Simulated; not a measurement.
# Pt_Zn (0) in a 72-atom cell of ZnO (P6_3mc), part 2 of 2

Wanted: the geometry of Pt_Zn at charge 0 in ZnO (P6_3mc), and the states that it brings. We take a cell of 72 host atoms with 1 Zn taken out and 1 Pt put in.

Plane-wave PAW DFT, r2SCAN; relaxation and single points of a defect supercell.

So far: The structure; Relaxing the atoms, r2SCAN.

**2. Relaxing the atoms, r2SCAN (continued)**

Level of this step: plane-wave PAW DFT, r2SCAN; relaxation of all atoms of a defect supercell; PAW set soft_1.

The steps of the relaxation:

```
step  energy less that of the first step (eV)  largest force component (eV/Å)
   1                                   0.0000                          3.8170
   2                                  -1.8488                          1.3982
   3                                  -2.7399                          0.7677
   4                                  -2.9555                          0.8164
   5                                  -3.1540                          0.7183
   6                                  -3.2776                          0.5888
   7                                  -3.2646                          0.7529
   8                                  -3.3490                          0.2252
   9                                  -3.3586                          0.0845
  10                                  -3.3603                          0.1492
  11                                  -3.3620                          0.0129
  12                                  -3.3620                          0.0128
```

Relaxation step 7 was tried and not accepted.

The atoms that moved most (Å, from the sites as typed, ahead of the random displacement, the mean shift of all atoms taken out):

```csv
atom,dx,dy,dz,length
Pt38,-0.527,0.309,-0.226,0.651
O43,0.179,0.282,0.026,0.335
O11,-0.150,-0.294,0.029,0.331
Zn70,0.196,0.045,0.088,0.220
Zn6,0.060,-0.191,0.089,0.219
O40,-0.109,0.061,-0.167,0.209
O35,0.118,-0.068,-0.048,0.144
Zn37,-0.073,0.042,-0.112,0.140
```

The largest force component ends at 0.0128 eV/Å, within the tolerance of 0.02 eV/Å. The energy fell by 3.36 eV, counted from the randomly displaced start.

Neighbours of Pt38 at the end:

```csv
atom,distance (Å)
O43,2.008
O11,2.009
O40,2.094
O35,2.653
Zn46,2.748
Zn14,2.750
Zn41,2.927
Zn9,2.930
O36,2.984
```

**3. Single point**

The relaxed structure is kept and the sampling changed to a 2×2×2 shifted mesh. This run also reports how far each state near the gap is spread.

The sampling is now a 2×2×2 shifted mesh.

Input file q0.point/input.yaml:

```yaml
crystal:
  checkpoint: "../q0.relax_smeared.run"
  host: checkpoint
basis:
  ecutwfc: 500
  xc_grid: 2
hamiltonian:
  xc: r2scan
  pseudopotentials: { kind: paw, paw: { folder: soft_1 } }
kpoints:
  mp_grid: { grid: [2, 2, 2], shift: [0.5, 0.5, 0.5] }
scf:
  occupations: { method: fermi_dirac, width: 0.01 }
  max_iter: 80
output:
  forces: true
  eigenvalues: true
  charged_corrections:
    epsilon: [5.3, 5.3, 5.34]
    static_epsilon: [10.07, 10.07, 10.93]
    defect_position: [0.444444, 0.555556, 0.500209]
  eigenstates: { localisation: true }
  populations: true
  band_densities: [{ bands: [v1, v1] }, { bands: [c1, c1] }]
  write_density: true
  write_potential: true
  volumetric_format: npy
checkpoint:
  read: "../q0.relax_smeared.run"
  write: "../q0.point.run"
  compress: false
  write_wavefunctions: false
  write_every: 100000
```

Command:

```
dft run input.yaml --threads 4 --pin off --max-ram 15073MiB --backend cpu --events-out ev --progress --plain --runs-dir out
```

Numbers of over 12 decimals in the logs are rounded to 6 here.

The program printed:

```text
[...]
crystal.checkpoint: the structure is that of <dir>, a `relax` run, at its step 12: its result, under r2scan at a charge of 0 e; 72 atoms read, 0 with a starting moment; crystal.structure_sha256 for this input is
[...]
Crystal: 72 atoms, lattice volume = 850.248 Å³
Basis set: ecut = 500 eV, 21561 PW (Γ), exchange–correlation on 144×144×160 points (8 copies of the dense FFT grid, shifted against one another)
Bands: 399, of which v1, the nominal top of the filled ones, is band 327 counted from 1 (326 counted from 0)
Symmetry: 1 space group operations
[...]
k-points: 4 of 8 (time reversal used)
[...]
SCF iter   7: F=-149424.573576 eV  HF=-149424.573576 eV  |F-HF|=1.60e-8  |Δ(HF+E_count)|=   2.15e-7  Δρ=3.19e-6  dr2=6.63e-8  dr2_τ=5.14e-9  ethr=1.53e-11  ⟨swp⟩=7.0  Hψ=10944  notcnv=0
SCF 1 converged in 7 iterations: F = -149424.573576 eV  dr2 = 6.63e-8
[...]
SCF converged after 7 iterations
Free energy (F): -149424.573576 eV
[...]
Internal energy: -149424.573576 eV  (E = F + TS)
E sigma→0 (E₀):  -149424.573576 eV
Fermi energy:    8.228552 eV
[...]
--- Forces (eV/Å), atoms counted from 1 ---
  atom   1  Zn    -0.00881079     0.00543105     0.00321330
  atom   2  Zn     0.00955907    -0.00579707     0.00526347
  [... 8 atoms left out ...]
  atom  11  O      0.01556146     0.06037498    -0.01702217
  [... 1 atom left out ...]
  atom  13  Zn    -0.00376573     0.00596726    -0.00253304
  [... 19 atoms left out ...]
  atom  33  Zn    -0.01182843     0.00669732     0.01550918
  [... 1 atom left out ...]
  atom  35  O      0.01573232    -0.00988973    -0.01248606
  atom  36  O      0.00026386    -0.00008138     0.00629161
  atom  37  Zn    -0.01163376     0.00671191    -0.00239106
  atom  38  Pt     0.01191427    -0.02601125    -0.00564163
  [... 1 atom left out ...]
  atom  40  O      0.00236069     0.00004899     0.01163872
  [... 2 atoms left out ...]
  atom  43  O     -0.03623482    -0.03261955    -0.01936812
  [... 1 atom left out ...]
  atom  45  Zn    -0.00482245     0.00152500    -0.00154814
  [... 27 atoms left out ...]
  max |Σ_I F_I| component: 5.75e-3 eV/Å
--- Band table (eV) ---
[...]
[... further k-points left out ...]
--- Löwdin populations: 72 sites ---
  site symbol       q [e]
     0     Zn     10.5166
     1     Zn     10.5171
  [... 8 atoms left out ...]
    10      O      7.1370
  [... 1 atom left out ...]
    12     Zn     10.5154
  [... 19 atoms left out ...]
    32     Zn     10.5168
  [... 1 atom left out ...]
    34      O      7.2910
    35      O      7.2744
    36     Zn     10.5188
    37     Pt     17.3108
  [... 1 atom left out ...]
    39      O      7.0854
  [... 2 atoms left out ...]
    42      O      7.1364
  [... 1 atom left out ...]
    44     Zn     10.5154
  [... 27 atoms left out ...]
  spilling = 0.009037 (of n_electrons = 654.000000)
--- Band densities, each state counted as filled ---
  window                                       electrons  max residual (eV)  cut levels
  bands: [v1, v1]                               2.000000             1.2e-9           0
  bands: [c1, c1]                               2.000000             6.4e-5           0
```

Run time: 3.7 min. Hardware: 4 threads of Arm Neoverse V1, shared host; peak memory 7.4 GiB.

The column dr2 measures how far the density is from self-consistency, as an energy; F and HF (Harris–Foulkes) agree once it is small.

Under r2SCAN at a 2×2×2 shifted mesh the largest force component on this structure is 0.06 eV/Å.

States next to the filling edge at the first k-point, on the run's own zero (eigenstates.tsv). The participation number counts the atoms that a state is spread over, of 72; bands count from 0.

```
spin  band  energy (eV)  occupation  participation  largest share on  share
both   321        6.843        2.00           44.8              Pt38   0.08
both   322        6.875        2.00           55.6              Pt38   0.04
both   323        7.020        2.00            4.3              Pt38   0.46
both   324        7.515        2.00            3.3              Pt38   0.52
both   325        7.701        2.00            3.1              Pt38   0.54
both   326        7.856        2.00            3.8              Pt38   0.46
both   327        8.619        0.00            4.6              Pt38   0.44
both   328        9.906        0.00           64.1              Pt38   0.05
both   329       10.643        0.00           60.0              Zn58   0.03
both   330       10.710        0.00           56.2              Pt38   0.03
both   331       11.021        0.00           61.7              Pt38   0.04
```

Under r2SCAN at the first k-point of a 2×2×2 shifted mesh, the highest filled state is spread over 4 of 72 atoms, and the lowest empty one, 0.76 eV above it, is spread over 5 of 72 atoms.

Löwdin populations of the atoms near the centre, and their excess over far atoms of the same element, which can also hold differences between inequivalent host sites (the log counts sites from 0):

| atom | distance from the centre (Å) | electrons | excess |
| --- | --- | --- | --- |
| Pt38 | 0.65 | 17.311 | - |
| O40 | 1.81 | 7.085 | -0.230 |
| O35 | 2.11 | 7.291 | -0.025 |
| O11 | 2.24 | 7.137 | -0.179 |
| O43 | 2.24 | 7.136 | -0.179 |
| Zn37 | 3.06 | 10.519 | 0.001 |
| O36 | 3.16 | 7.274 | -0.041 |
| Zn33 | 3.19 | 10.517 | -0.001 |

Smooth density of the highest filled band in the ac plane at fractional y = 0.556, through the centre, with atoms of Zn and O and Pt within 0.45 Å of it.

Values in Å⁻³, 13 rows by 16 columns, each cell a mean:
```
0.00 0.00 0.00 0.00 0.00 0.00 0.00 0.00 0.00 0.00 0.00 0.00 0.00 0.00 0.00 0.00
0.00 0.00 0.00 0.00 0.00 0.00 0.00 0.00 0.00 0.00 0.00 0.00 0.00 0.00 0.00 0.00
0.00 0.00 0.00 0.00 0.00 0.00 0.00 0.00 0.00 0.00 0.00 0.00 0.00 0.00 0.00 0.00
0.00 0.00 0.00 0.00 0.00 0.00 0.02 0.03 0.00 0.00 0.00 0.00 0.00 0.00 0.00 0.00
0.00 0.00 0.00 0.00 0.00 0.00 0.04 0.04 0.00 0.00 0.00 0.00 0.00 0.00 0.00 0.00
0.00 0.00 0.00 0.00 0.01 0.02 0.08 0.01 0.00 0.00 0.00 0.00 0.00 0.00 0.00 0.00
0.00 0.03 0.02 0.00 0.03 0.17 0.31 0.22 0.03 0.00 0.00 0.00 0.03 0.01 0.00 0.00
0.00 0.00 0.00 0.00 0.01 0.17 0.10 0.07 0.01 0.00 0.00 0.00 0.00 0.00 0.00 0.00
0.00 0.00 0.00 0.00 0.00 0.01 0.01 0.00 0.00 0.00 0.00 0.00 0.00 0.00 0.00 0.00
0.00 0.00 0.00 0.00 0.00 0.00 0.00 0.00 0.00 0.00 0.00 0.00 0.00 0.00 0.00 0.00
0.00 0.00 0.00 0.00 0.00 0.00 0.00 0.00 0.00 0.00 0.00 0.00 0.00 0.00 0.00 0.00
0.00 0.00 0.00 0.00 0.00 0.00 0.00 0.00 0.00 0.00 0.00 0.00 0.00 0.00 0.00 0.00
0.00 0.00 0.00 0.00 0.00 0.00 0.00 0.00 0.00 0.00 0.00 0.00 0.00 0.00 0.00 0.00
```
Columns run along a (9.7 Å), rows up along c (10.4 Å). Atoms in or near the plane, at fractional coordinates: Zn at (0.11, 0.00), O at (0.11, 0.19), Zn at (0.11, 0.50), O at (0.11, 0.69), Zn at (0.44, 0.00), O at (0.44, 0.20), Pt at (0.41, 0.48), O at (0.44, 0.67), Zn at (0.77, 0.00), O at (0.78, 0.19), Zn at (0.78, 0.50), O at (0.78, 0.69).

Smooth density of the lowest empty band in the ac plane at fractional y = 0.556, through the centre, with atoms of Zn and O and Pt within 0.45 Å of it.

Ten steps, logarithmic in the rise over the least value, from '0' (0.00 Å⁻³) to '9' (0.42 Å⁻³), each cell a mean:
```
000000000001100000000000000
000000000000000000000000000
000000000000000000000000000
000000000011111000000000000
000000001123332110000000000
000000001235543211000000000
011110000127753210012100000
001320000159831100012110000
000110000269951000000000000
000000001234420000000000000
000000111488620000000000000
002310104789730000001100000
001100115996010000000000000
000001234677420000000000000
000001246788631000000000000
000001235666421000000000000
000000123332100000000000000
000000011025420000000000000
001220000158730000001100000
001220000025631000012210000
000000000003432100001100000
000000000012222100000000000
000000000011111000000000000
000100000003310000000100000
```
Columns run along a (9.7 Å), rows up along c (10.4 Å). Atoms in or near the plane, at fractional coordinates: Zn at (0.11, 0.00), O at (0.11, 0.19), Zn at (0.11, 0.50), O at (0.11, 0.69), Zn at (0.44, 0.00), O at (0.44, 0.20), Pt at (0.41, 0.48), O at (0.44, 0.67), Zn at (0.77, 0.00), O at (0.78, 0.19), Zn at (0.78, 0.50), O at (0.78, 0.69).

Valence density in the ac plane at fractional y = 0.556, through the centre, with atoms of Zn and O and Pt within 0.45 Å of it. It is the smooth field of the valence electrons, not physical close to the nuclei.

Ten steps, logarithmic in the rise over the least value, from '_' (0 e/Å³) to '@' (28 e/Å³), each cell a mean:
```
..--##%%++::........--####++::........==%%%%++::......
....::--::............::::..............----::........
______________....____________......______________..__
______________________________________________________
______________________________________________________
..::----::............::..............::----::........
..==****==::........--++++--........::--++**==::......
..==****++::..__..::==****==::..__....==****++::..____
..::====--..______..--++++--..______..::====--..______
__..::::..________..::--::..__________..::::..________
__::++**==..____..--====::..__________::==++--..______
..==@@@@**::....--++##**++::________..==%%@@**::..____
..--##%%++::....==**####++::..__......==##%%++::......
....::--::..__..--++****==::____........----::........
________________..::::::..________________________..__
______________________________________________________
______________________....____________________________
....::--::..........::----::............::::::........
..--++**++::........==****++::........--++**==::......
..==**##++::..____..==****++::______..==**##++::..____
..::====--..______..::====--..______..::==++--..______
__..::::..__________..::::..__________..::::..________
__::++++--..______..::++**==..________::==++--..______
..==@@@@**::..____..==@@@@**::..____..==@@@@**::..____
```
Columns run along a (9.7 Å), rows up along c (10.4 Å). Atoms in or near the plane, at fractional coordinates: Zn at (0.11, 0.00), O at (0.11, 0.19), Zn at (0.11, 0.50), O at (0.11, 0.69), Zn at (0.44, 0.00), O at (0.44, 0.20), Pt at (0.41, 0.48), O at (0.44, 0.67), Zn at (0.77, 0.00), O at (0.78, 0.19), Zn at (0.78, 0.50), O at (0.78, 0.69).

From the caveats of place-levels on the r2SCAN run of this state at a 2×2×2 shifted mesh, each cut to its opening words:

- charge 0: its displacements don't fall off away from the defect: farther atoms stand 0.023 Å off the host's places

**4. What came out**

| Property | Result |
| --- | --- |
| charge | 0 |
| total moment | none, the run has no spin polarisation |
| energy over the lowest state of this charge, uncorrected | 0.27 eV |
| energy gained in the first finished relaxation of this state as set up | 3.36 eV, from the randomly displaced start |
| largest displacement from the ideal sites | 0.65 Å |
| neighbours of Pt38 | O 2.01, O 2.01, O 2.09, O 2.65, Zn 2.75, Zn 2.75 Å |
| move of Pt38 off its site | 0.65 Å |
| highest filled state at the first k-point | spread over 4 of 72 atoms |
| lowest empty state at the first k-point | 0.76 eV above it, spread over 5 of 72 atoms |

**Reading.** At charge 0 the cell relaxes by 3.36 eV from its start (a figure that depends in part on that start) in its first finished relaxation; after the last one (r2SCAN) atoms stand up to 0.65 Å from the ideal sites; at the first k-point the highest filled state is spread over 4 of 72 atoms and the lowest empty one lies 0.76 eV above it. place-levels (r2SCAN) holds charge 0 at 2 μB (lowest) and 0 μB (0.27 eV over the lowest), and puts (+1/0) at 0.44 eV and (0/−1) at 1.54 eV above the valence top, with a gap of 1.23 eV. Another run of this charge, with another spin or start, lies 0.27 eV lower under r2SCAN at a 2×2×2 shifted mesh, so this is not the ground state. The energy fell by 3.362 eV from the randomly displaced start; against the sites as typed, Pt38 ends farthest off, by 0.65 Å, once the mean shift is taken out. Pt38 ends 0.65 Å from where it was put, so the defect's name tells the start alone. Fixed occupations did not converge here, and a width of 0.01 eV did. Limits: r2SCAN makes the gap too small and tends to spread out bound carriers; spin–orbit coupling, which can matter with heavy atoms, is left out.

[Logs are printed without paths, hosts, clocks, repeated set-up lines and the standing remarks that a program may print on its own settings, such as how far it seeks lower states.]

[Hosts, paths, dates, database ids (printed as entryN), source tags and the programs' standing remarks are cut or masked in the printed files.]

[A defect's name tells the site on which it was built; relaxed atoms can leave that site.]

[For some hosts the program warned that the k-mesh of the response run may be too coarse for force constants and the static dielectric constant; such warnings are not shown here.]
